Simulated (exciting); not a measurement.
**CaClF (Rorisite): the F K edge from the Bethe–Salpeter equation**

Aim: the F K absorption edge of CaClF (Rorisite) with the electron–hole interaction treated explicitly, and what each term of the kernel does.

Calculated with exciting sodium; X-ray absorption, core-level Bethe-Salpeter equation, exchange and statically screened direct term, Tamm-Dancoff, all-electron LAPW+lo LDA.

Report form: the programs' logs are mostly left out.

## Step 1: The structure

Symmetry: P4/nmm, No. 129, tetragonal system. The conventional cell has a = 3.894 Å, b = 3.894 Å, c = 6.818 Å, α = 90.00°, β = 90.00°, γ = 90.00°. Ca has 4 F at 2.36 Å and 5 Cl at 2.96 to 3.05 Å nearest. Cl has 5 Ca at 2.96 to 3.05 Å nearest. Nearest to F lie 4 Ca at 2.36 Å. Farther neighbours and most contacts between anions are not listed.

Coordinates:

```xyz
6
Lattice="3.8940 0.0000 0.0000 0.0000 3.8940 0.0000 0.0000 0.0000 6.8180" Properties=species:S:1:pos:R:3 pbc="T T T"
Ca    0.0000    1.9470    5.4803
Ca    1.9470    0.0000    1.3377
Cl    0.0000    1.9470    2.4327
Cl    1.9470    0.0000    4.3853
F     1.9470    1.9470    0.0000
F     0.0000    0.0000    0.0000
```

Differences between curves are given as r.m.s. difference over r.m.s. height.

## Step 2: Ground state

The species files are the program's own, with muffin-tin radii set in the input.

Contents of input.xml:

```
<input>
  <title>CaClF</title>
  <structure speciespath="." autormt="false" epslat="1.0e-5">
    <crystal>
      <basevect>7.3585935279 0.0000000000 0.0000000000</basevect>
      <basevect>0.0000000000 7.3585935279 0.0000000000</basevect>
      <basevect>0.0000000000 0.0000000000 12.8841527153</basevect>
    </crystal>
    <species speciesfile="Ca.xml" rmt="2.464">
      <atom coord="0.0000000000 0.5000000000 0.8038000000"/>
      <atom coord="0.5000000000 0.0000000000 0.1962000000"/>
    </species>
    <species speciesfile="Cl.xml" rmt="2.300">
      <atom coord="0.0000000000 0.5000000000 0.3568000000"/>
      <atom coord="0.5000000000 0.0000000000 0.6432000000"/>
    </species>
    <species speciesfile="F.xml" rmt="1.866">
      <atom coord="0.5000000000 0.5000000000 0.0000000000"/>
      <atom coord="0.0000000000 0.0000000000 0.0000000000"/>
    </species>
  </structure>
  <groundstate do="fromscratch" xctype="LDA_PW" ngridk="4 4 3" rgkmax="7" gmaxvr="14" nempty="8" swidth="0.001" maxscl="100" epsengy="1e-5"/>
</input>
```

On the command line:

```
$ OMP_NUM_THREADS=1 mpirun -n 2 exciting
```

It took 75 s on 2 MPI ranks of Arm Neoverse V1, shared host.

The mesh shows a gap of 5.39 eV. Core levels (Dirac, from the valence top):

```
atom  level  energy (eV)
  Ca  1s1/2      -3928.3
  Ca  2s1/2       -403.7
  Ca  2p1/2       -327.6
  Ca  2p3/2       -323.9
  Cl  1s1/2      -2732.5
  Cl  2s1/2       -242.6
  Cl  2p1/2       -183.7
  Cl  2p3/2       -182.0
   F  1s1/2       -648.3
```

## Step 3: A richer basis for the empty states

Each species file gets more local orbitals, built from u and its energy derivative at 0.15 Ha and u at 0.9 Ha.

input.xml is that of step 2.

Contents of SPECIES.xml, added lines:

```
<lo l="L">  <!-- L = 0, 1, 2 -->
  <wf matchingOrder="0" trialEnergy="0.1500" searchE="false"/>
  <wf matchingOrder="1" trialEnergy="0.1500" searchE="false"/>
  <wf matchingOrder="0" trialEnergy="0.9000" searchE="false"/>
</lo>
```

On the command line:

```
$ OMP_NUM_THREADS=1 mpirun -n 2 exciting
```

Elapsed: 90 s, on 2 MPI ranks.

Against the first ground state the total energy moves by -9 meV an atom and the gap by -0.01 eV.

## Step 4: Screening, kernels and BSE for F atom 5

The absorber has 4 Ca at 2.36 Å (tetrahedral, site symmetry -4m2).

Changes to input.xml since step 3:

```diff
@@ -21,3 +21,20 @@
   </structure>
-  <groundstate do="fromscratch" xctype="LDA_PW" ngridk="4 4 3" rgkmax="7" gmaxvr="14" nempty="8" swidth="0.001" maxscl="100" epsengy="1e-5"/>
+  <groundstate do="skip" xctype="LDA_PW" ngridk="4 4 3" rgkmax="7" gmaxvr="14" nempty="8" swidth="0.001" maxscl="100" epsengy="1e-5"/>
+  <xs xstype="BSE" ngridk="4 4 2" ngridq="4 4 2" vkloff="0.097 0.273 0.493" rgkmax="7" nempty="50" gqmax="3" lmaxapwwf="5" lmaxemat="2" broad="0.01654" tevout="true">
+    <energywindow intv="23.578 25.195" points="439"/>
+    <screening screentype="full" nempty="76"/>
+    <BSE xas="true" xasspecies="3" xasatom="1" xasedge="K" bsetype="singlet" nstlxas="1 46"/>
+    <qpointset>
+      <qpoint>0 0 0</qpoint>
+    </qpointset>
+    <plan>
+      <doonly task="xsgeneigvec"/>
+      <doonly task="writepmatxs"/>
+      <doonly task="scrgeneigvec"/>
+      <doonly task="scrwritepmat"/>
+      <doonly task="screen"/>
+      <doonly task="scrcoulint"/>
+      <doonly task="exccoulint"/>
+    </plan>
+  </xs>
 </input>
```

Contents of input.xml for the last start (plan only):

```
  <plan>
    <doonly task="bse"/>
  </plan>
```

On the command line:

```
$ OMP_NUM_THREADS=1 mpirun -n 2 exciting
$ OMP_NUM_THREADS=2 exciting
```

The job ended after 29 min (2 MPI ranks).

Wall time by task: xsgeneigvec 16 s, writepmatxs 9.8 s, scrgeneigvec 16 s, scrwritepmat 6.2 s, screen 5.3 min, scrcoulint 7.3 min, exccoulint 15 min, bse 24 s.

The F K spectrum of F atom 5 (energy from the Kohn–Sham onset, core level to the lowest empty state found on the meshes used, 653.58 eV; the ground-state mesh sets it, and the shifted mesh has its lowest transition 0.27 eV above it; Im ε scaled to the maximum of the singlet run; cut below the end of the band set):

```
E (eV)  isotropic  ε ⊥ c  ε ∥ c
  -4.5       0.02   0.02   0.02
  -4.0       0.03   0.02   0.03
  -3.5       0.03   0.03   0.04
  -3.0       0.05   0.04   0.06
  -2.5       0.07   0.06   0.09
  -2.0       0.12   0.10   0.16
  -1.5       0.24   0.18   0.36
  -1.0       0.63   0.45   0.99
  -0.5       1.00   1.04   0.92
   0.0       0.70   0.76   0.56
   0.5       0.41   0.43   0.37
   1.0       0.30   0.31   0.30
   1.5       0.24   0.25   0.21
   2.0       0.21   0.22   0.19
   2.5       0.23   0.23   0.23
   3.0       0.26   0.25   0.29
   3.5       0.26   0.27   0.24
   4.0       0.29   0.30   0.26
   4.5       0.32   0.34   0.28
   5.0       0.34   0.37   0.27
   5.5       0.38   0.42   0.29
   6.0       0.32   0.33   0.30
   6.5       0.23   0.22   0.26
   7.0       0.17   0.15   0.21
   7.5       0.13   0.11   0.17
   8.0       0.12   0.11   0.14
   8.5       0.13   0.13   0.11
   9.0       0.16   0.17   0.13
   9.5       0.21   0.24   0.14
  10.0       0.19   0.22   0.13
  10.5       0.14   0.15   0.11
  11.0       0.11   0.11   0.09
  11.5       0.10   0.10   0.08
  12.0       0.11   0.13   0.07
  12.5       0.17   0.22   0.08
  13.0       0.21   0.25   0.12
  13.5       0.17   0.18   0.16
  14.0       0.15   0.14   0.17
  14.5       0.15   0.12   0.19
  15.0       0.14   0.12   0.18
  15.5       0.11   0.09   0.15
  16.0       0.09   0.07   0.13
  16.5       0.10   0.07   0.16
  17.0       0.11   0.07   0.18
  17.5       0.10   0.08   0.14
  18.0       0.09   0.08   0.11
  18.5       0.08   0.07   0.11
  19.0       0.08   0.06   0.11
```

Maxima (height): -0.5 eV (1.00), 5.4 eV (0.38), 9.7 eV (0.21) and 12.9 eV (0.22).

The Hamiltonian has 2944 rows. The lowest groups of eigenvalues and the brightest ones, on the scale above (the program counts from the shifted mesh's onset, 0.27 eV higher). Core spinors bring spin-forbidden partners, so dark means forbidden by spin or by symmetry, and the shifted mesh splits states that symmetry would keep together:

```
energy (eV)  states within 10 meV  relative strength
     -1.142                     2               dark
     -0.832                     1               dark
     -0.808                     1               0.64
     -0.655                     2             2.8e-4
     -0.499                     2               dark
     -0.479                     2               1.00
     -0.113                     2              0.094
     -0.050                     2              0.077
      5.363                     2              0.074
     12.812                     2              0.060
     12.853                     2              0.070
```

## Step 5: Independent particles

Changes to input.xml since step 4:

```diff
@@ -25,3 +25,3 @@
     <screening screentype="full" nempty="76"/>
-    <BSE xas="true" xasspecies="3" xasatom="1" xasedge="K" bsetype="singlet" nstlxas="1 46"/>
+    <BSE xas="true" xasspecies="3" xasatom="1" xasedge="K" bsetype="IP" nstlxas="1 46"/>
     <qpointset>
@@ -30,9 +30,3 @@
     <plan>
-      <doonly task="xsgeneigvec"/>
-      <doonly task="writepmatxs"/>
-      <doonly task="scrgeneigvec"/>
-      <doonly task="scrwritepmat"/>
-      <doonly task="screen"/>
-      <doonly task="scrcoulint"/>
-      <doonly task="exccoulint"/>
+      <doonly task="bse"/>
     </plan>
```

On the command line:

```
$ OMP_NUM_THREADS=2 exciting
```

It took 1.5 s on 2 threads.

Maxima (height): 2.2 eV (0.44), 7.8 eV (0.45), 11.5 eV (0.29), 14.6 eV (0.27) and 16.1 eV (0.25); 2 lower ones aren't listed. The spectrum differs from the singlet run by 85 % r.m.s. Moving the earlier curve by +2.6 eV leaves 43 %. The highest maximum lies at 7.8 eV (0.45), against -0.5 eV (1.00).

## Step 6: Exchange alone

Changes to input.xml since step 5:

```diff
@@ -25,3 +25,3 @@
     <screening screentype="full" nempty="76"/>
-    <BSE xas="true" xasspecies="3" xasatom="1" xasedge="K" bsetype="IP" nstlxas="1 46"/>
+    <BSE xas="true" xasspecies="3" xasatom="1" xasedge="K" bsetype="RPA" nstlxas="1 46"/>
     <qpointset>
```

On the command line:

```
$ OMP_NUM_THREADS=2 exciting
```

Wall time 26 s (2 threads).

Maxima (height): 2.2 eV (0.43), 7.9 eV (0.45), 11.5 eV (0.29), 14.6 eV (0.27) and 16.1 eV (0.25); 2 lower ones aren't listed. Against the independent-particle run the r.m.s. difference is 2 %.

## Step 7: A changed run

In this try the input is made faulty on purpose, to show what that does.

Changes to input.xml since step 6:

```diff
@@ -24,4 +24,4 @@
     <energywindow intv="23.578 25.195" points="439"/>
-    <screening screentype="full" nempty="76"/>
-    <BSE xas="true" xasspecies="3" xasatom="1" xasedge="K" bsetype="RPA" nstlxas="1 46"/>
+    <screening screentype="full" nempty="3"/>
+    <BSE xas="true" xasspecies="3" xasatom="1" xasedge="K" bsetype="singlet" nstlxas="1 46"/>
     <qpointset>
@@ -30,3 +30,6 @@
     <plan>
-      <doonly task="bse"/>
+      <doonly task="scrgeneigvec"/>
+      <doonly task="scrwritepmat"/>
+      <doonly task="screen"/>
+      <doonly task="scrcoulint"/>
     </plan>
```

Contents of input.xml for the last start (plan only):

```
  <plan>
    <doonly task="bse"/>
  </plan>
```

On the command line:

```
$ OMP_NUM_THREADS=1 mpirun -n 2 exciting
$ OMP_NUM_THREADS=2 exciting
```

It took 9.4 min on 2 MPI ranks.

Wall time by task: scrgeneigvec 15 s, scrwritepmat 4.5 s, screen 80 s, scrcoulint 7.3 min, bse 25 s.

The input has a fault: far too few empty states in the screening. Against the singlet run the r.m.s. difference is 145 %. Moving the earlier curve by -2.7 eV leaves 62 %. The highest maximum lies at -3.1 eV (1.85), against -0.5 eV (1.00). The first bright state moves from -0.81 to -3.46 eV. Too few states underscreen, so the attraction is too strong.

```
E (eV)  first run  this run
  -6.0       0.01      0.06
  -5.0       0.02      0.13
  -4.0       0.03      0.56
  -3.0       0.05      1.82
  -2.0       0.12      0.35
  -1.0       0.63      0.17
   0.0       0.70      0.15
   1.0       0.30      0.15
   2.0       0.21      0.21
   3.0       0.26      0.21
   4.0       0.29      0.18
   5.0       0.34      0.13
   6.0       0.32      0.08
   7.0       0.17      0.07
   8.0       0.12      0.10
   9.0       0.16      0.11
  10.0       0.19      0.07
  11.0       0.11      0.08
  12.0       0.11      0.13
  13.0       0.21      0.09
  14.0       0.15      0.07
  15.0       0.14      0.05
  16.0       0.09      0.06
  17.0       0.11      0.05
  18.0       0.09      0.05
  19.0       0.08      0.03
```

## Step 8: A changed run

Changes to input.xml since step 7:

```diff
@@ -22,5 +22,5 @@
   <groundstate do="skip" xctype="LDA_PW" ngridk="4 4 3" rgkmax="7" gmaxvr="14" nempty="8" swidth="0.001" maxscl="100" epsengy="1e-5"/>
-  <xs xstype="BSE" ngridk="4 4 2" ngridq="4 4 2" vkloff="0.097 0.273 0.493" rgkmax="7" nempty="50" gqmax="3" lmaxapwwf="5" lmaxemat="2" broad="0.01654" tevout="true">
+  <xs xstype="BSE" ngridk="3 3 1" ngridq="3 3 1" vkloff="0 0 0" rgkmax="7" nempty="50" gqmax="3" lmaxapwwf="5" lmaxemat="2" broad="0.01654" tevout="true">
     <energywindow intv="23.578 25.195" points="439"/>
-    <screening screentype="full" nempty="3"/>
+    <screening screentype="full" nempty="76"/>
     <BSE xas="true" xasspecies="3" xasatom="1" xasedge="K" bsetype="singlet" nstlxas="1 46"/>
@@ -30,2 +30,4 @@
     <plan>
+      <doonly task="xsgeneigvec"/>
+      <doonly task="writepmatxs"/>
       <doonly task="scrgeneigvec"/>
@@ -34,2 +36,3 @@
       <doonly task="scrcoulint"/>
+      <doonly task="exccoulint"/>
     </plan>
```

Contents of input.xml for the last start (plan only):

```
  <plan>
    <doonly task="bse"/>
  </plan>
```

The job ended after 6.5 min (2 MPI ranks).

The input has a fault: a coarse mesh through the zone centre samples only symmetric points. In all it changes the k mesh from 4×4×2 to 3×3×1 and mesh offset from shifted to 0 0 0. The spectrum differs from the singlet run by 27 % r.m.s. The highest maximum lies at -0.9 eV (0.92), against -0.5 eV (1.00). The first bright state moves from -0.81 to -1.13 eV. The lowest bare transition of this run lies at 0.00 eV, against 0.27. A coarse mesh samples few band energies, and it inflates the long-range part of the attraction. Symmetric points repeat the same band energies.

```
E (eV)  first run  this run
  -5.0       0.02      0.02
  -4.0       0.03      0.03
  -3.0       0.05      0.06
  -2.0       0.12      0.17
  -1.0       0.63      0.87
   0.0       0.70      0.59
   1.0       0.30      0.30
   2.0       0.21      0.20
   3.0       0.26      0.20
   4.0       0.29      0.17
   5.0       0.34      0.39
   6.0       0.32      0.35
   7.0       0.17      0.31
   8.0       0.12      0.22
   9.0       0.16      0.16
  10.0       0.19      0.11
  11.0       0.11      0.08
  12.0       0.11      0.08
  13.0       0.21      0.18
  14.0       0.15      0.21
  15.0       0.14      0.10
  16.0       0.09      0.07
  17.0       0.11      0.12
  18.0       0.09      0.12
  19.0       0.08      0.08
```

## Step 9: From independent particles to the full kernel

```
  level  curve passes 0.15 (eV)  highest maximum (eV)  its height
     IP                     1.0                   7.8        0.45
    RPA                     1.0                   7.9        0.45
singlet                    -1.8                  -0.5        1.00
```

```
E (eV)    IP   RPA  singlet
  -4.0  0.01  0.01     0.03
  -3.0  0.01  0.01     0.05
  -2.0  0.01  0.01     0.12
  -1.0  0.02  0.02     0.63
   0.0  0.05  0.04     0.70
   1.0  0.16  0.16     0.30
   2.0  0.43  0.42     0.21
   3.0  0.35  0.35     0.26
   4.0  0.22  0.22     0.29
   5.0  0.20  0.20     0.34
   6.0  0.21  0.21     0.32
   7.0  0.33  0.33     0.17
   8.0  0.44  0.44     0.12
   9.0  0.23  0.23     0.16
  10.0  0.17  0.17     0.19
  11.0  0.25  0.25     0.11
  12.0  0.22  0.23     0.11
  13.0  0.12  0.12     0.21
  14.0  0.22  0.22     0.15
  15.0  0.24  0.24     0.14
  16.0  0.25  0.25     0.09
  17.0  0.17  0.17     0.11
  18.0  0.19  0.19     0.09
  19.0  0.19  0.19     0.08
```

## Step 10: Results

| Property | Result |
| --- | --- |
| absorber and edge | F K, atom 5 |
| surroundings | 4 Ca at 2.36 Å (tetrahedral, site symmetry -4m2) |
| first bright state | -0.81 eV from the Kohn–Sham onset, on this mesh |
| highest maximum | -0.5 eV |
| cost of the BSE run | 29 min on 2 MPI ranks of Arm Neoverse V1, shared host; the last task ran on as many threads |

Is a core exciton bound? Yes on this mesh: the first bright state (over 5 % of the brightest) lies at -0.81 eV from the Kohn–Sham onset and at -1.08 eV from the lowest bare transition of its own mesh; weaker or dark states reach down to -1.14 eV. Exchange alone changes the independent-particle spectrum by 1.5 % r.m.s. With 32 k points the binding energies are rough, and fine structure above the first lines is partly noise of the mesh. The kernel cutoff is low for a compact core orbital, so the effect of exchange is a lower bound. The zero comes from the unshifted 4×4×3 ground-state mesh; it is exact only where the band minimum lies on that mesh. The Kohn–Sham onset, 654 eV, is no photon energy: the scale needs a rigid shift. No quasiparticle correction widens the gap or stretches the bands. Vibrations and energy-dependent lifetimes are left out. The structure is a published determination, not relaxed.

[Logs are printed without paths, hosts, clocks, repeated set-up lines and the standing remarks that a program may print on its own settings, such as how far it seeks lower states.]

[Hosts, paths, dates, database ids (printed as entryN), source tags and the programs' standing remarks are cut or masked in the printed files.]
